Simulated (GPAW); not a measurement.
```
! title: BaO (Fm-3m): one start, several treatments of the self-energy
! method: DFT, PBE, plane waves, PAW (and 3 further levels or steps)
! program: GPAW 26.7.0
! settings of one run: cutoff 600 eV, GPAW PAW setups 1.2.1 data release, 4×4×4 k-mesh, nbands 383
! cost: 6 runs, 9.3 min in all on 4 MPI ranks of Arm Neoverse V2, shared host (the runs of this entry)
! notes: The database entry behind the starting cell differs from later determinations by our own check (about 0.7 % short). The cell and positions come from the Crystallography Open Database and are kept as given unless a step says otherwise. Limits: no spin-orbit coupling. Bands and cutoff are finite, so the gap is not at the basis limit. The miss can reach some tenths of an eV and take either sign; the mesh is an error of its own. The program warns of a poor linear fit in the extrapolation of some level, so the extrapolated values are rough. The 4×4×4 mesh is coarse for this cell, which bears on the long-range parts of exchange and screening.
! G0W0, Godby-Needs plasmon pole: 3.018 eV
! one-shot HSE06: 3.359 eV
! G0W0, extrapolated in the cutoff: 3.285 eV
! one-shot Hartree-Fock: 10.958 eV
! G0W0, full frequency, Hilbert transform: 3.090 eV
! known limits: not at the basis limit; no spin-orbit coupling; coarse k mesh
CELL_PARAMETERS angstrom
0.00000 2.75000 2.75000
2.75000 0.00000 2.75000
2.75000 2.75000 0.00000
ATOMIC_POSITIONS crystal
Ba 0.00000 0.00000 0.00000
O 0.50000 0.50000 0.50000
```

[Paths, hosts, dates, memory and timing lines, banners, echoed tables and standing remarks are left out of the program output.]

[Logs are printed without paths, hosts, clocks, repeated set-up lines and the standing remarks that a program may print on its own settings, such as how far it seeks lower states.]

[Runs of the session that timed out or met a known fault of the program may be left out.]

[Hosts, paths, dates, database ids (printed as entryN), source tags and the programs' standing remarks are cut or masked in the printed files.]
